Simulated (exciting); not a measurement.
# CaF2 (Fluorite): the Ca L₂,₃ edge from the Bethe–Salpeter equation

How far do the exchange and direct terms reshape the Ca L₂,₃ edge of CaF2 (Fluorite)?

Calculated with exciting sodium; X-ray absorption, core-level Bethe-Salpeter equation, exchange and statically screened direct term, Tamm-Dancoff, all-electron LAPW+lo PBEsol, spinor conduction states.

### 1. The starting structure

It takes space group Fm-3m (No. 225, cubic). The conventional cell has a = 5.462 Å, b = 5.462 Å, c = 5.462 Å, α = 90.00°, β = 90.00°, γ = 90.00°. Nearest to Ca lie 8 F at 2.37 Å. F has 4 Ca at 2.37 Å nearest. Farther neighbours and most contacts between anions are not listed.

As a file:

```cif
data_structure
_symmetry_space_group_name_H-M 'Fm-3m'
_symmetry_Int_Tables_number 225
_cell_length_a 5.4620
_cell_length_b 5.4620
_cell_length_c 5.4620
_cell_angle_alpha 90.000
_cell_angle_beta 90.000
_cell_angle_gamma 90.000
_cell_volume 162.95
loop_
_atom_site_label
_atom_site_type_symbol
_atom_site_symmetry_multiplicity
_atom_site_Wyckoff_symbol
_atom_site_fract_x
_atom_site_fract_y
_atom_site_fract_z
_atom_site_occupancy
Ca1 Ca 4 a 0.00000 0.00000 0.00000 1
F1 F 8 c 0.25000 0.25000 0.75000 1
```

Differences between curves are given as r.m.s. difference over r.m.s. height.

### 2. The self-consistent potential

The species files are the program's own, with muffin-tin radii set in the input.

Input file input.xml:

```
<input>
  <title>CaF2</title>
  <structure speciespath="." autormt="false" epslat="1.0e-5">
    <crystal>
      <basevect>0.0000000000 5.1608420454 5.1608420454</basevect>
      <basevect>5.1608420454 0.0000000000 5.1608420454</basevect>
      <basevect>5.1608420454 5.1608420454 0.0000000000</basevect>
    </crystal>
    <species speciesfile="Ca.xml" rmt="2.464">
      <atom coord="0.0000000000 0.0000000000 0.0000000000"/>
    </species>
    <species speciesfile="F.xml" rmt="1.871">
      <atom coord="0.7500000000 0.7500000000 0.7500000000"/>
      <atom coord="0.2500000000 0.2500000000 0.2500000000"/>
    </species>
  </structure>
  <groundstate do="fromscratch" xctype="GGA_PBE_SOL" ngridk="4 4 4" rgkmax="7" gmaxvr="14" nempty="8" swidth="0.001" maxscl="100" epsengy="1e-5">
    <spin spinorb="true"/>
  </groundstate>
</input>
```

Run with:

```bash
OMP_NUM_THREADS=1 mpirun -n 4 exciting
```

Numbers of over 12 decimals in the logs are rounded to 6 here.

What it wrote:

```text
EXCITING SODIUM started
********************************************************************************
* Ground-state run starting from atomic densities                              *
********************************************************************************
+ Starting initialization                                                      +
[... lattice and species ...]
 Spin treatment                             :    spin-polarised
 Spin-orbit coupling is included
[...]
+ Self-consistent loop stopped                                                 +
 STATE.OUT is written
********************************************************************************
* Groundstate module stopped                                                   *
********************************************************************************
 Total time spent (seconds)                 :        39.31
- CAUTION! Warnings have been written in file WARNING.OUT !                    -
| EXCITING SODIUM stopped                                                      =
[key lines of the parts left out:]
Total energy                               :      -879.02389997
Fermi energy                               :        -0.01631817
```

It took 40 s on 4 MPI ranks of Arm Neoverse V1, shared host.

WARNINGS.OUT holds: GGA inconsistent with non-collinear magnetism; Inversion symmetry is present. Consider using input%groundstate%solver%type = "inversionsymmetry". The moments stay zero here.

The mesh shows a gap of 7.14 eV. Core levels (Dirac, from the valence top):

```csv
atom,level,energy (eV)
Ca,1s1/2,-3932.3
Ca,2s1/2,-402.3
Ca,2p1/2,-325.5
Ca,2p3/2,-321.8
F,1s1/2,-649.1
```

### 3. A richer basis for the empty states

Each species file gets more local orbitals, built from u and its energy derivative at 0.15 Ha and u at 0.9 Ha.

input.xml is that of step 2.

Input file SPECIES.xml, added lines:

```
<lo l="L">  <!-- L = 0, 1, 2 -->
  <wf matchingOrder="0" trialEnergy="0.1500" searchE="false"/>
  <wf matchingOrder="1" trialEnergy="0.1500" searchE="false"/>
  <wf matchingOrder="0" trialEnergy="0.9000" searchE="false"/>
</lo>
```

Run with:

```bash
OMP_NUM_THREADS=1 mpirun -n 4 exciting
```

What it wrote:

```text
EXCITING SODIUM started
********************************************************************************
* Ground-state run starting from atomic densities                              *
********************************************************************************
+ Starting initialization                                                      +
[... lattice and species ...]
 Spin treatment                             :    spin-polarised
 Spin-orbit coupling is included
[...]
+ Self-consistent loop stopped                                                 +
 STATE.OUT is written
********************************************************************************
* Groundstate module stopped                                                   *
********************************************************************************
 Total time spent (seconds)                 :        40.60
- CAUTION! Warnings have been written in file WARNING.OUT !                    -
| EXCITING SODIUM stopped                                                      =
[key lines of the parts left out:]
Total energy                               :      -879.02531882
Fermi energy                               :        -0.01566680
```

The job ended after 42 s (4 MPI ranks).

Against the first ground state the total energy moves by -13 meV an atom and the gap by -0.02 eV.

### 4. Screening, kernels and BSE for Ca atom 1

The absorber has 8 F at 2.37 Å (cubic, site symmetry m-3m).

Changes to input.xml since step 3:

```diff
@@ -16,5 +16,21 @@
   </structure>
-  <groundstate do="fromscratch" xctype="GGA_PBE_SOL" ngridk="4 4 4" rgkmax="7" gmaxvr="14" nempty="8" swidth="0.001" maxscl="100" epsengy="1e-5">
+  <groundstate do="skip" xctype="GGA_PBE_SOL" ngridk="4 4 4" rgkmax="7" gmaxvr="14" nempty="8" swidth="0.001" maxscl="100" epsengy="1e-5">
     <spin spinorb="true"/>
   </groundstate>
+  <xs xstype="BSE" ngridk="2 2 2" ngridq="2 2 2" vkloff="0.097 0.273 0.493" rgkmax="7" nempty="17" gqmax="4.5" lmaxapwwf="5" lmaxemat="3" broad="0.00919" tevout="true">
+    <energywindow intv="11.647 12.738" points="356"/>
+    <screening screentype="full" nempty="43"/>
+    <BSE xas="true" xasspecies="1" xasatom="1" xasedge="L23" bsetype="singlet" nstlxas="1 26"/>
+    <qpointset>
+      <qpoint>0 0 0</qpoint>
+    </qpointset>
+    <plan>
+      <doonly task="xsgeneigvec"/>
+      <doonly task="writepmatxs"/>
+      <doonly task="scrgeneigvec"/>
+      <doonly task="scrwritepmat"/>
+      <doonly task="screen"/>
+      <doonly task="scrcoulint"/>
+    </plan>
+  </xs>
 </input>
```

Input file input.xml for the exchange start (cutoff and plan only):

```
  gqmax="5.4"
  <plan>
    <doonly task="exccoulint"/>
  </plan>
```

Input file input.xml for the last start (plan only):

```
  <plan>
    <doonly task="bse"/>
  </plan>
```

Run with:

```bash
OMP_NUM_THREADS=1 mpirun -n 4 exciting
OMP_NUM_THREADS=1 mpirun -n 4 exciting
OMP_NUM_THREADS=4 exciting
```

What it wrote:

```text
| EXCITING SODIUM started for task xsgeneigvec ( 301)                          =
One-shot GS runs for BSE calculations
One-shot GS runs for k+qmt/2 grids
Info(xsgeneigvec): Generating eigenvectors for Q-point      1
Info(xsgeneigvec): Generation of eigenvectors finished
| EXCITING SODIUM started for task writepmatxs ( 320)                          =
Info(writepmatxs): Momentum matrix elements finished
| EXCITING SODIUM started for task scrgeneigvec ( 401)                         =
One-shot GS runs for BSE calculations
One-shot GS runs for k+qmt/2 grids
[...]
Info(setup_bse_block): Setting up RR part of hamiltonian
Info(setup_bse_block): Singlet spin state
Info(bse): Diagonalizing RR Hamiltonian (TDA)
Info(bse): Invoking Lapack routine ZHEEVR
      1248 eigen solutions found in the interval:
         i1=       1 i2=    1248
Info(bse): Writing excition energies and oscillator strengths to text file.
Info(makespectrum_dist): Making spectrum using formula for coupling with time reversed AR basis.
Info(makespectrum_dist): Using formalism for vanishing momentum transfer.
Info(writederived): Writing quantities derived from the macroscopic dielectric function.
Info(bselauncher): Spectrum finished for iqmt=  1
Info(bselauncher): All done for BSE type singlet
```

Run time: 46 min. Hardware: 4 MPI ranks.

WARNINGS.OUT says: Warning(modbse): BSE calculation of spin-unpolarized systems is experimental.

Wall time by task: xsgeneigvec 4 s, writepmatxs 3.8 s, scrgeneigvec 3.5 s, scrwritepmat 1.9 s, screen 21 s, scrcoulint 15 s, exccoulint 45 min, bse 1.6 s.

The Ca L₂,₃ spectrum of Ca atom 1 (energy from the Kohn–Sham onset, core level to the lowest empty state found on the meshes used, 328.93 eV; the ground-state mesh sets it, and the shifted mesh has its lowest transition 1.07 eV above it; Im ε scaled to the maximum of the singlet run; cut below the end of the band set):

```csv
E (eV),Im ε
-8.50,0.01
-8.25,0.02
-8.00,0.02
-7.75,0.03
-7.50,0.06
-7.25,0.10
-7.00,0.10
-6.75,0.07
-6.50,0.09
-6.25,0.13
-6.00,0.24
-5.75,0.59
-5.50,0.76
-5.25,0.32
-5.00,0.15
-4.75,0.09
-4.50,0.06
-4.25,0.06
-4.00,0.07
-3.75,0.11
-3.50,0.22
-3.25,0.17
-3.00,0.13
-2.75,0.17
-2.50,0.33
-2.25,0.82
-2.00,0.80
-1.75,0.32
-1.50,0.15
-1.25,0.08
-1.00,0.06
-0.75,0.04
-0.50,0.04
-0.25,0.03
0.00,0.03
0.25,0.02
0.50,0.02
0.75,0.02
1.00,0.02
1.25,0.02
1.50,0.02
1.75,0.01
2.00,0.01
2.25,0.01
2.50,0.01
2.75,0.01
3.00,0.01
3.25,0.02
3.50,0.02
3.75,0.02
4.00,0.02
4.25,0.02
4.50,0.02
4.75,0.01
5.00,0.02
5.25,0.02
5.50,0.02
5.75,0.02
6.00,0.02
6.25,0.01
6.50,0.01
6.75,0.01
7.00,0.02
7.25,0.02
7.50,0.02
7.75,0.02
8.00,0.02
8.25,0.02
8.50,0.02
8.75,0.03
9.00,0.02
9.25,0.02
9.50,0.02
9.75,0.02
10.00,0.02
10.25,0.02
10.50,0.02
10.75,0.02
11.00,0.02
11.25,0.02
11.50,0.02
11.75,0.03
12.00,0.03
12.25,0.03
12.50,0.03
12.75,0.03
13.00,0.02
13.25,0.02
13.50,0.03
13.75,0.03
14.00,0.02
14.25,0.02
14.50,0.02
14.75,0.02
15.00,0.02
15.25,0.02
15.50,0.02
```

Maxima (height): -7.2 eV (0.12), -5.6 eV (0.85), -3.4 eV (0.23) and -2.2 eV (1.00).

The Hamiltonian has 1248 rows. The lowest groups of eigenvalues and the brightest ones, on the scale above (the program counts from the shifted mesh's onset, 1.07 eV higher). Core spinors bring spin-forbidden partners, so dark means forbidden by spin or by symmetry, and the shifted mesh splits states that symmetry would keep together:

```csv
energy (eV),states within 10 meV,relative strength
-7.597,1,dark
-7.535,1,0.0078
-7.521,1,0.0088
-7.497,1,0.011
-7.408,3,dark
-7.397,2,dark
-7.167,1,0.080
-5.594,1,0.84
-5.583,1,0.83
-5.568,1,0.83
-3.464,1,0.18
-2.140,1,1.00
-2.127,1,0.99
-2.113,1,0.99
```

### 5. Independent particles

Changes to input.xml since step 4:

```diff
@@ -22,3 +22,3 @@
     <screening screentype="full" nempty="43"/>
-    <BSE xas="true" xasspecies="1" xasatom="1" xasedge="L23" bsetype="singlet" nstlxas="1 26"/>
+    <BSE xas="true" xasspecies="1" xasatom="1" xasedge="L23" bsetype="IP" nstlxas="1 26"/>
     <qpointset>
@@ -27,8 +27,3 @@
     <plan>
-      <doonly task="xsgeneigvec"/>
-      <doonly task="writepmatxs"/>
-      <doonly task="scrgeneigvec"/>
-      <doonly task="scrwritepmat"/>
-      <doonly task="screen"/>
-      <doonly task="scrcoulint"/>
+      <doonly task="bse"/>
     </plan>
```

Run with:

```bash
OMP_NUM_THREADS=4 exciting
```

What it wrote:

```text
| EXCITING SODIUM started for task bse ( 445)                                  =
Info(bselauncher): Init time:    0.464979
Info(bselauncher): Setting up and diagonalizing BSE Hamiltonian.
Info(bselauncher): Using momentum transfer vectors from list :   1 to  1
Info(bselauncher): Distributing qmt-points over   1 processes.
Info(bselauncher): BSE type: IP
Info(bselauncher): Momentum transfer list index: iqmt=  1
Info(bselauncher): Momentum transfer: vqmtl=   0.000   0.000   0.000
Info(bse): Inspecting occupations...
Info(setranges_modxs): Number of non-reduced k-points:        8
[...]
highest unoccupied state:  50
  Opening gap with a scissor of:      0.000/H      0.000/eV
Info(select_transitions): Number of participating transitions:    1248
Info(bse): Selecting transitions...
Info(bse):bsegap (eV):   329.994642
Info(bse): IP requested, nothing much to do
Info(bse): Writing excition energies and oscillator strengths to text file.
Info(makespectrum_dist): Making spectrum using formula for coupling with time reversed AR basis.
Info(makespectrum_dist): Using formalism for vanishing momentum transfer.
Info(writederived): Writing quantities derived from the macroscopic dielectric function.
Info(bselauncher): Spectrum finished for iqmt=  1
Info(bselauncher): All done for BSE type IP
```

Run time: 1.5 s. Hardware: 4 threads.

Maxima (height): 2.7 eV (0.38), 3.1 eV (0.31), 3.8 eV (0.41), 6.4 eV (0.21) and 7.5 eV (0.23); 2 lower ones aren't listed. The spectrum differs from the singlet run by 118 % r.m.s. The highest maximum lies at 3.8 eV (0.41), against -2.2 eV (1.00).

### 6. Exchange alone

Changes to input.xml since step 5:

```diff
@@ -22,3 +22,3 @@
     <screening screentype="full" nempty="43"/>
-    <BSE xas="true" xasspecies="1" xasatom="1" xasedge="L23" bsetype="IP" nstlxas="1 26"/>
+    <BSE xas="true" xasspecies="1" xasatom="1" xasedge="L23" bsetype="RPA" nstlxas="1 26"/>
     <qpointset>
```

Run with:

```bash
OMP_NUM_THREADS=4 exciting
```

What it wrote:

```text
| EXCITING SODIUM started for task bse ( 445)                                  =
Info(bselauncher): Init time:    0.461936
Info(bselauncher): Setting up and diagonalizing BSE Hamiltonian.
Info(bselauncher): Using momentum transfer vectors from list :   1 to  1
Info(bselauncher): Distributing qmt-points over   1 processes.
Info(bselauncher): BSE type: RPA
Info(bselauncher): Momentum transfer list index: iqmt=  1
Info(bselauncher): Momentum transfer: vqmtl=   0.000   0.000   0.000
Info(bse): Inspecting occupations...
Info(setranges_modxs): Number of non-reduced k-points:        8
[...]
Info(setup_bse_block): Setting up RR part of hamiltonian
Info(setup_bse_block): Using RPA approximation
Info(bse): Diagonalizing RR Hamiltonian (TDA)
Info(bse): Invoking Lapack routine ZHEEVR
      1248 eigen solutions found in the interval:
         i1=       1 i2=    1248
Info(bse): Writing excition energies and oscillator strengths to text file.
Info(makespectrum_dist): Making spectrum using formula for coupling with time reversed AR basis.
Info(makespectrum_dist): Using formalism for vanishing momentum transfer.
Info(writederived): Writing quantities derived from the macroscopic dielectric function.
Info(bselauncher): Spectrum finished for iqmt=  1
Info(bselauncher): All done for BSE type RPA
```

The job ended after 3 s (4 threads).

Maxima (height): 3.3 eV (0.12), 4.4 eV (0.33), 6.9 eV (0.19), 8.0 eV (0.42) and 14.6 eV (0.11); 2 lower ones aren't listed. The spectrum differs from the independent-particle run by 71 % r.m.s. The highest maximum lies at 8.0 eV (0.42), against 3.8 eV (0.41).

### 7. Direct term alone

Changes to input.xml since step 6:

```diff
@@ -22,3 +22,3 @@
     <screening screentype="full" nempty="43"/>
-    <BSE xas="true" xasspecies="1" xasatom="1" xasedge="L23" bsetype="RPA" nstlxas="1 26"/>
+    <BSE xas="true" xasspecies="1" xasatom="1" xasedge="L23" bsetype="triplet" nstlxas="1 26"/>
     <qpointset>
```

Run with:

```bash
OMP_NUM_THREADS=4 exciting
```

What it wrote:

```text
| EXCITING SODIUM started for task bse ( 445)                                  =
Info(bselauncher): Init time:    0.463887
Info(bselauncher): Setting up and diagonalizing BSE Hamiltonian.
Info(bselauncher): Using momentum transfer vectors from list :   1 to  1
Info(bselauncher): Distributing qmt-points over   1 processes.
Info(bselauncher): BSE type: triplet
Info(bselauncher): Momentum transfer list index: iqmt=  1
Info(bselauncher): Momentum transfer: vqmtl=   0.000   0.000   0.000
Info(bse): Inspecting occupations...
[...]
Info(setup_bse_block): Setting up RR part of hamiltonian
Info(setup_bse_block): Triplet spin state
Info(bse): Diagonalizing RR Hamiltonian (TDA)
Info(bse): Invoking Lapack routine ZHEEVR
      1248 eigen solutions found in the interval:
         i1=       1 i2=    1248
Info(bse): Writing excition energies and oscillator strengths to text file.
Info(makespectrum_dist): Making spectrum using formula for coupling with time reversed AR basis.
Info(makespectrum_dist): Using formalism for vanishing momentum transfer.
Info(writederived): Writing quantities derived from the macroscopic dielectric function.
Info(bselauncher): Spectrum finished for iqmt=  1
Info(bselauncher): All done for BSE type triplet
```

The job ended after 3 s (4 threads).

Maxima (height): -7.5 eV (0.72), -6.6 eV (0.84), -3.7 eV (0.27) and -2.7 eV (0.38). The spectrum differs from the singlet run by 117 % r.m.s. The highest maximum lies at -6.6 eV (0.84), against -2.2 eV (1.00).

[end of part 1 of 2]

[Banner, clock and machine lines of the logs are left out without a mark of their own.]

[Logs are printed without paths, hosts, clocks, repeated set-up lines and the standing remarks that a program may print on its own settings, such as how far it seeks lower states.]

[Hosts, paths, dates, database ids (printed as entryN), source tags and the programs' standing remarks are cut or masked in the printed files.]
